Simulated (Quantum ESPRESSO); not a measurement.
## MnSb: parallel and opposed starts

Does MnSb prefer parallel or opposed moments, or none?

Method: PBEsol; plane waves with GBRV 1.5 PBEsol potentials, no spin-orbit coupling, in Quantum ESPRESSO 7.5.

Report form: the programs' logs are mostly left out.

The database entry behind the starting cell differs from later determinations by our own check (a about 0.5 % long), so it need not match the best structure at ambient conditions.

### Step 1. Starting point

Symmetry: P6_3/mmc, No. 194, hexagonal system. Conventional cell: a = 4.150 Å, b = 4.150 Å, c = 5.780 Å, α = 90.00°, β = 90.00°, γ = 120.00°. Nearest to Mn lie 6 Sb at 2.80 Å and 2 Mn at 2.89 Å. Nearest to Sb lie 6 Mn at 2.80 Å. Farther neighbours are not listed.

The cell comes from the Crystallography Open Database.

### Step 2. Run 1 (ferro ++)

The signs are those of the starting moments on the seeded atoms, the atoms that are given a moment.

Input file pw.in:

```
&CONTROL
  calculation = 'scf'
  prefix = 'pwscf'
  outdir = './tmp'
  pseudo_dir = './pseudo'
  disk_io = 'nowf'
/
&SYSTEM
  ibrav = 0
  nat = 4
  ntyp = 2
  ecutwfc = 40
  ecutrho = 280
  nbnd = 43
  occupations = 'smearing'
  smearing = 'fd'
  degauss = 0.00734986
  nspin = 2
  starting_magnetization(1) = 0.2333
  starting_magnetization(2) = 0
/
&ELECTRONS
  conv_thr = 8d-09
  electron_maxstep = 150
  mixing_beta = 0.3
/
ATOMIC_SPECIES
Mn     54.9380 mn_pbesol_v1.5.uspp.F.UPF
Sb    121.7600 sb_pbesol_v1.4.uspp.F.UPF
CELL_PARAMETERS angstrom
   4.1500000000    0.0000000000    0.0000000000
  -2.0750000000    3.5940054257    0.0000000000
   0.0000000000    0.0000000000    5.7800000000
ATOMIC_POSITIONS crystal
Mn      0.0000000000    0.0000000000    0.0000000000
Mn      0.0000000000    0.0000000000    0.5000000000
Sb      0.3333333333    0.6666666667    0.2500000000
Sb      0.6666666667    0.3333333333    0.7500000000
K_POINTS automatic
8 8 8 0 0 0
```

On the command line:

```bash
> OMP_NUM_THREADS=1 mpirun -n 4 pw.x -nk 4 -in pw.in > pw.out
```

Run time: 48 s. Hardware: 4 MPI ranks of Arm Neoverse V2, shared host; peak memory 0.59 GiB.

Spin moment in the atom's sphere by atom:

```csv
atom,spin moment in the atom's sphere (μB)
Mn1,3.44
Mn2,3.44
Sb3,-0.12
Sb4,-0.12
```

Numbers from this step:

```
smearing term TS       : 0.07589 eV
magnetization          : 6.735 μB
absolute magnetization : 7.589 μB
final state            : ferromagnetic
```

Spin density in the ac plane at fractional y = 0.000, with atoms of Mn within 0.2 Å of it.

Values in e/Å³, 19 rows by 14 columns, each cell a mean:
```
4.0 1.9 0.5 0.1 0.0 0.0 0.0 0.0 0.0 0.0 0.1 0.3 1.3 3.5
1.3 0.7 0.2 0.1 0.0 0.0 0.0 0.0 0.0 0.0 0.1 0.2 0.5 1.1
0.2 0.1 0.1 0.0 0.0 0.0 0.0 0.0 0.0 0.0 0.0 0.1 0.1 0.2
0.0 0.0 0.0 0.0 0.0 0.0 0.0 0.0 0.0 0.0 0.0 0.0 0.0 0.0
0.0 0.0 0.0 0.0 0.0 0.0 0.0 0.0 0.0 0.0 0.0 0.0 0.0 0.0
0.0 0.0 0.0 0.0 0.0 0.0 0.0 0.0 0.0 0.0 0.0 0.0 0.0 0.0
0.2 0.2 0.1 0.0 0.0 0.0 0.0 0.0 0.0 0.0 0.0 0.1 0.1 0.2
1.6 0.8 0.3 0.1 0.0 0.0 0.0 0.0 0.0 0.0 0.1 0.2 0.6 1.4
4.3 2.2 0.5 0.1 0.0 0.0 0.0 0.0 0.0 0.0 0.1 0.3 1.4 3.9
5.0 2.6 0.6 0.2 0.0 0.0 0.0 0.0 0.0 0.0 0.1 0.4 1.7 4.6
2.5 1.2 0.4 0.1 0.0 0.0 0.0 0.0 0.0 0.0 0.1 0.2 0.8 2.2
0.5 0.3 0.1 0.1 0.0 0.0 0.0 0.0 0.0 0.0 0.0 0.1 0.3 0.5
0.1 0.1 0.0 0.0 0.0 0.0 0.0 0.0 0.0 0.0 0.0 0.0 0.1 0.1
0.0 0.0 0.0 0.0 0.0 0.0 0.0 0.0 0.0 0.0 0.0 0.0 0.0 0.0
0.0 0.0 0.0 0.0 0.0 0.0 0.0 0.0 0.0 0.0 0.0 0.0 0.0 0.0
0.1 0.1 0.0 0.0 0.0 0.0 0.0 0.0 0.0 0.0 0.0 0.0 0.1 0.1
0.6 0.4 0.2 0.1 0.0 0.0 0.0 0.0 0.0 0.0 0.0 0.1 0.3 0.5
3.0 1.5 0.4 0.1 0.0 0.0 0.0 0.0 0.0 0.0 0.1 0.3 1.0 2.6
5.0 2.7 0.6 0.2 0.0 0.0 0.0 0.0 0.0 0.0 0.1 0.4 1.8 4.6
```
Columns run along a (4.2 Å), rows up along c (5.8 Å). Atoms in or near the plane, at fractional coordinates: Mn at (0.00, 0.00), Mn at (0.00, 0.50).

Valence density in the ac plane at fractional y = 0.000, with atoms of Mn within 0.2 Å of it. It is the smooth field of the valence electrons, not physical close to the nuclei.

Ten steps, logarithmic in the rise over the least value, from '_' (0 e/Å³) to '@' (17 e/Å³), each cell a mean:
```
@@%%==..____________..--##@@
##**--..____________..::++##
--::..________________..::--
....______........______....
__________........__________
....______........______....
--::..________________..::--
%%**--..____________..::++##
@@%%++..____________..--##@@
@@@@++::____________..==%%@@
@@##==..____________..--**%%
++==::..______________..--++
::....______....________....
..________........__________
..________........________..
::....______....______....::
**==::..______________..--++
@@##==..____________..--##@@
@@@@++::____________..==%%@@
```
Columns run along a (4.2 Å), rows up along c (5.8 Å). Atoms in or near the plane, at fractional coordinates: Mn at (0.00, 0.00), Mn at (0.00, 0.50).

### Step 3. Run 2, typed as antiferro +−

Edit pw.in of step 2 so:

```diff
@@ -10,6 +10,6 @@
   nat = 4
-  ntyp = 2
+  ntyp = 3
   ecutwfc = 40
   ecutrho = 280
-  nbnd = 43
+  nbnd = 39
   occupations = 'smearing'
@@ -19,3 +19,4 @@
   starting_magnetization(1) = 0.2333
-  starting_magnetization(2) = 0
+  starting_magnetization(2) = -0.2333
+  starting_magnetization(3) = 0
 /
@@ -27,3 +28,4 @@
 ATOMIC_SPECIES
-Mn     54.9380 mn_pbesol_v1.5.uspp.F.UPF
+Mn1    54.9380 mn_pbesol_v1.5.uspp.F.UPF
+Mn2    54.9380 mn_pbesol_v1.5.uspp.F.UPF
 Sb    121.7600 sb_pbesol_v1.4.uspp.F.UPF
@@ -34,4 +36,4 @@
 ATOMIC_POSITIONS crystal
-Mn      0.0000000000    0.0000000000    0.0000000000
-Mn      0.0000000000    0.0000000000    0.5000000000
+Mn1     0.0000000000    0.0000000000    0.0000000000
+Mn2     0.0000000000    0.0000000000    0.5000000000
 Sb      0.3333333333    0.6666666667    0.2500000000
```

The job ended after 57 s (4 MPI ranks; peak memory 0.64 GiB).

Spin moment in the atom's sphere by atom:

```csv
atom,spin moment in the atom's sphere (μB)
Mn1,3.39
Mn2,-3.39
Sb3,0.00
Sb4,0.00
```

Read from the output:

```yaml
smearing_term_ts: 0.1204 eV
magnetization: 0 μB
absolute_magnetization: 7.324 μB
final_state: antiferromagnetic
```

Spin density in the ac plane at fractional y = 0.000, with atoms of Mn within 0.2 Å of it.

Ten even steps from '_' (-4.9 e/Å³) to '@' (4.9 e/Å³), each cell a mean:
```
@@**++++++==========++++**%%
**++++++============++++++**
++++++++==============++++++
++++++==================++++
============================
============================
============================
--========================--
__::====================--..
__::====================--__
::--======================::
============================
============================
============================
++++======================++
++++++================++++++
++++++++============++++++++
%%**++++++==========++++++##
@@##++++++==========++++**@@
```
Columns run along a (4.2 Å), rows up along c (5.8 Å). Atoms in or near the plane, at fractional coordinates: Mn at (0.00, 0.00), Mn at (0.00, 0.50).

Valence density in the ac plane at fractional y = 0.000, with atoms of Mn within 0.2 Å of it. It is the smooth field of the valence electrons, not physical close to the nuclei.

Values in e/Å³, 19 rows by 14 columns, each cell a mean:
```
16  9  2  0  0  0  0  0  0  0  0  1  6 16
 6  3  1  0  0  0  0  0  0  0  0  0  2  5
 1  0  0  0  0  0  0  0  0  0  0  0  0  1
 0  0  0  0  0  0  0  0  0  0  0  0  0  0
 0  0  0  0  0  0  0  0  0  0  0  0  0  0
 0  0  0  0  0  0  0  0  0  0  0  0  0  0
 1  1  0  0  0  0  0  0  0  0  0  0  0  1
 8  3  1  0  0  0  0  0  0  0  0  1  2  6
16 10  2  0  0  0  0  0  0  0  0  1  6 16
15 12  2  0  0  0  0  0  0  0  0  1  8 17
12  5  1  0  0  0  0  0  0  0  0  1  3 10
 2  1  0  0  0  0  0  0  0  0  0  0  1  2
 0  0  0  0  0  0  0  0  0  0  0  0  0  0
 0  0  0  0  0  0  0  0  0  0  0  0  0  0
 0  0  0  0  0  0  0  0  0  0  0  0  0  0
 0  0  0  0  0  0  0  0  0  0  0  0  0  0
 3  1  0  0  0  0  0  0  0  0  0  0  1  2
14  7  1  0  0  0  0  0  0  0  0  1  4 12
14 12  2  0  0  0  0  0  0  0  0  1  8 16
```
Columns run along a (4.2 Å), rows up along c (5.8 Å). Atoms in or near the plane, at fractional coordinates: Mn at (0.00, 0.00), Mn at (0.00, 0.50).

### Step 4. Run 3, typed as antiferro q=(0,1/2,0) +−−+

The cell is doubled to 8 atoms to hold this order. The wavevector q is in fractions of the reciprocal vectors of the crystal's primitive cell, as the cells of these inputs are built from it; moments change sign between cells as cos(2π q·R).

Input file pw.in:

```
&CONTROL
  calculation = 'scf'
  prefix = 'pwscf'
  outdir = './tmp'
  pseudo_dir = './pseudo'
  disk_io = 'nowf'
/
&SYSTEM
  ibrav = 0
  nat = 8
  ntyp = 3
  ecutwfc = 40
  ecutrho = 280
  nbnd = 74
  occupations = 'smearing'
  smearing = 'fd'
  degauss = 0.00734986
  nspin = 2
  starting_magnetization(1) = 0.2333
  starting_magnetization(2) = -0.2333
  starting_magnetization(3) = 0
/
&ELECTRONS
  conv_thr = 1.6d-08
  electron_maxstep = 150
  mixing_beta = 0.3
/
ATOMIC_SPECIES
Mn1    54.9380 mn_pbesol_v1.5.uspp.F.UPF
Mn2    54.9380 mn_pbesol_v1.5.uspp.F.UPF
Sb    121.7600 sb_pbesol_v1.4.uspp.F.UPF
CELL_PARAMETERS angstrom
   4.1500000000    0.0000000000    0.0000000000
  -4.1500000000    7.1880108514    0.0000000000
   0.0000000000    0.0000000000    5.7800000000
ATOMIC_POSITIONS crystal
Mn1     0.0000000000    0.0000000000    0.0000000000
Mn2     0.0000000000    0.5000000000    0.0000000000
Mn2     0.0000000000    0.0000000000    0.5000000000
Mn1     0.0000000000    0.5000000000    0.5000000000
Sb      0.3333333333    0.3333333334    0.2500000000
Sb      0.3333333333    0.8333333333    0.2500000000
Sb      0.6666666667    0.1666666666    0.7500000000
Sb      0.6666666667    0.6666666666    0.7500000000
K_POINTS automatic
8 4 8 0 0 0
```

Elapsed: 5.3 min, on 4 MPI ranks; peak memory 1.6 GiB; 21 min of CPU time.

Spin moment in the atom's sphere by atom:

```csv
atom,spin moment in the atom's sphere (μB)
Mn1,3.43
Mn2,-3.43
Mn3,-3.43
Mn4,3.43
Sb5,0.00
Sb6,0.00
Sb7,0.00
Sb8,0.00
```

Read from the output:

| Quantity | Value |
| --- | --- |
| smearing term TS | 0.1893 eV |
| magnetization | 0 μB |
| absolute magnetization | 14.90 μB |
| final state | antiferromagnetic |

### Step 5. Run 4, typed as no spin polarisation

Input file pw.in:

```
&CONTROL
  calculation = 'scf'
  prefix = 'pwscf'
  outdir = './tmp'
  pseudo_dir = './pseudo'
  disk_io = 'nowf'
/
&SYSTEM
  ibrav = 0
  nat = 4
  ntyp = 2
  ecutwfc = 40
  ecutrho = 280
  nbnd = 39
  occupations = 'smearing'
  smearing = 'fd'
  degauss = 0.00734986
/
&ELECTRONS
  conv_thr = 8d-09
  electron_maxstep = 150
  mixing_beta = 0.3
/
ATOMIC_SPECIES
Mn     54.9380 mn_pbesol_v1.5.uspp.F.UPF
Sb    121.7600 sb_pbesol_v1.4.uspp.F.UPF
CELL_PARAMETERS angstrom
   4.1500000000    0.0000000000    0.0000000000
  -2.0750000000    3.5940054257    0.0000000000
   0.0000000000    0.0000000000    5.7800000000
ATOMIC_POSITIONS crystal
Mn      0.0000000000    0.0000000000    0.0000000000
Mn      0.0000000000    0.0000000000    0.5000000000
Sb      0.3333333333    0.6666666667    0.2500000000
Sb      0.6666666667    0.3333333333    0.7500000000
K_POINTS automatic
8 8 8 0 0 0
```

Run time: 20 s. Hardware: 4 MPI ranks; peak memory 0.47 GiB; 81 s of CPU time.

This step gave:

| Item | Value |
| --- | --- |
| smearing term TS | 0.3379 eV |
| final state | non-magnetic (no spin polarisation) |

### Step 6. Ranking

An order is kept where moments of 0.15 μB or more survive with the typed signs; meshes match where a doubled cell samples the same k points as the first cell.

Orders:

```csv
start,final state,typed order kept,energy over the lowest (meV a seeded atom),largest site moment (μB),net moment (μB a cell of the first run),mesh matched,CPU time (s)
ferro ++,ferromagnetic,yes,0,3.442,6.735,yes,190.6
antiferro +-,antiferromagnetic,yes,105.5,3.389,0,yes,228.8
"antiferro q=(0,1/2,0) +--+",antiferromagnetic,yes,100.5,3.426,0,yes,1260
no spin polarisation,non-magnetic,-,952.6,0,0,yes,81.22
```

### Step 7. Couplings from the energies

E = −Σ J e·e over ordered pairs of unit vectors, so each pair counts twice. As many shells are taken as there are differences of energy, so the couplings are solved for and no residual tests the model; further shells are folded in, and shells whose pairs keep their relative signs in all orders cancel and are not probed. Couplings from the energies:

```csv
pair,distance (Å),neighbours an atom,J (meV)
Mn-Mn,2.89,2,26.37
Mn-Mn,4.15,6,-0.6258
```

### Step 8. The lowest state again, with its states saved

Input file pw.in:

```
&CONTROL
  calculation = 'scf'
  prefix = 'pwscf'
  outdir = './tmp'
  pseudo_dir = './pseudo'
  disk_io = 'low'
/
&SYSTEM
  ibrav = 0
  celldm(1) = 8
  nat = 4
  ntyp = 2
  ecutwfc = 40
  ecutrho = 280
  nbnd = 47
  occupations = 'smearing'
  smearing = 'fd'
  degauss = 0.00734986
  nspin = 2
  starting_magnetization(1) = 0.2333
  starting_magnetization(2) = 0
/
&ELECTRONS
  conv_thr = 8d-09
  electron_maxstep = 150
  mixing_beta = 0.3
/
ATOMIC_SPECIES
Mn     54.9380 mn_pbesol_v1.5.uspp.F.UPF
Sb    121.7600 sb_pbesol_v1.4.uspp.F.UPF
CELL_PARAMETERS alat
   0.9802954271496    0.0000000000000    0.0000000000000
  -0.4901477135748    0.8489607431240    0.0000000000000
   0.0000000000000    0.0000000000000    1.3653271250421
ATOMIC_POSITIONS crystal
Mn      0.0000000000    0.0000000000    0.0000000000
Mn      0.0000000000    0.0000000000    0.5000000000
Sb      0.3333333333    0.6666666667    0.2500000000
Sb      0.6666666667    0.3333333333    0.7500000000
K_POINTS automatic
8 8 8 0 0 0
```

It took 52 s on 4 MPI ranks; peak memory 0.64 GiB; 3.5 min of CPU time.

Numbers from this step:

| Quantity | Value |
| --- | --- |
| smearing term TS | 0.07589 eV |
| magnetization | 6.735 μB |
| absolute magnetization | 7.589 μB |
| final state | ferromagnetic |
| largest moment | 3.443 μB |

### Step 9. Another way to count moments

projwfc.x projects the saved states on orthogonalised atomic orbitals of the pseudopotential files.

It took 2.1 s on 4 MPI ranks; peak memory 0.36 GiB; 8.5 s of CPU time.

```csv
atom,moment in the sphere (μB),Löwdin moment (μB),Löwdin charge (e)
Mn1,3.443,3.685,15.771
Mn2,3.443,3.685,15.771
Sb3,-0.124,-0.306,14.156
Sb4,-0.124,-0.306,14.156
```

### Step 10. Results

| Item | Value |
| --- | --- |
| lowest state found | ferromagnetic (from ferro ++) |
| largest site moment | 3.44 μB |
| next state with moments | antiferromagnetic, 100 meV a seeded atom higher |
| state without moments | 953 meV a seeded atom higher |
| J of the weightiest shell (Mn-Mn, 2.89 Å; E = −Σ J e·e, ordered pairs) | 26.4 meV |

**Reading.** Forming the moments gains more than four times the spread of the orders, as local moments do. The largest moment changes by 1.6 % between the kept orders, as for well localised moments. The largest moment reads 3.44 μB in the sphere and 3.68 μB by Löwdin projection; a site moment hangs on how space is shared out. This is the lowest of 4 collinear or spinless starts, no proof of the ground state. Energies are free energies at an electronic temperature of 1160 K, which lowers moments and differences where the moments are itinerant.

[Logs and program files are shortened in this print: banners, set-up blocks, solver, clock and traceback lines can be left out without a mark of their own.]

[Logs are printed without paths, hosts, clocks, repeated set-up lines and the standing remarks that a program may print on its own settings, such as how far it seeks lower states.]

[Hosts, paths, dates, database ids (printed as entryN), source tags and the programs' standing remarks are cut or masked in the printed files.]

[Where a cell is said to come from a database of computed structures, the database is the Materials Project.]
